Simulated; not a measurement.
In doubt: one-shot GW on d or f shells is unsure, so the values of those runs are not to be relied on.

Rows from a G0W0 calculation on K2RbCoF6 (Fm-3m) (G0W0 on PBE with a share 0.1 of screened exact exchange (omega 0.2078 1/A), plane waves, PAW; PAW set soft_1; 2×2×2 mesh, 748 empty bands, screening to 150 eV, PAW set soft_1 files), in eV. Spin-orbit coupling is left out.

| row | k | band | start | Σx | Σc at the solution | Vxc |
| --- | --- | --- | --- | --- | --- | --- |
| A | (0.000, -0.500, -0.500) | c2 | 5.832 | -23.409 | -6.212 | -31.863 |
| B | (0.000, -0.500, -0.500) | v1 | 2.694 | -42.089 | 7.586 | -33.737 |
| C | (0.000, -0.500, -0.500) | v3 | 2.571 | -41.746 | 7.589 | -33.400 |
| D | (0.000, -0.500, -0.500) | c3 | 9.755 | -5.737 | -2.911 | -9.769 |
| E | (0.000, -0.500, -0.500) | c1 | 5.761 | -22.892 | -6.181 | -31.284 |

**Question.** Give the quasiparticle energies and the shift of each level.

The quasiparticle equation reads E = start + Σx + Σc(E) − Vxc.

| row | E (eV) | shift (eV) |
| --- | --- | --- |
| A | 8.075 | +2.242 |
| B | 1.927 | −0.766 |
| C | 1.814 | −0.757 |
| D | 10.876 | +1.122 |
| E | 7.973 | +2.211 |

Limits: not at the basis limit; no spin polarisation; d states lean on the start; no spin-orbit coupling; coarse k mesh.

Cost of the run (G0W0, PBE-type hybrid, K2RbCoF6, 10 atoms, k-mesh 2×2×2, cutoff 420 eV, 748 empty bands, screening cutoff 150 eV, contour deformation): 39 s of wall time on 1 × NVIDIA H100 80GB HBM3 (shared by up to 6 runs) with 2 threads of AMD EPYC 7R13 (Zen 3), shared host.

[Runs of the session that timed out or met a known fault of the program may be left out.]

[Cells called generated may have been cut or substituted from an entry of the Crystallography Open Database or the Materials Project.]

[Hosts, paths, dates, database ids (printed as entryN), source tags and the programs' standing remarks are cut or masked in the printed files.]
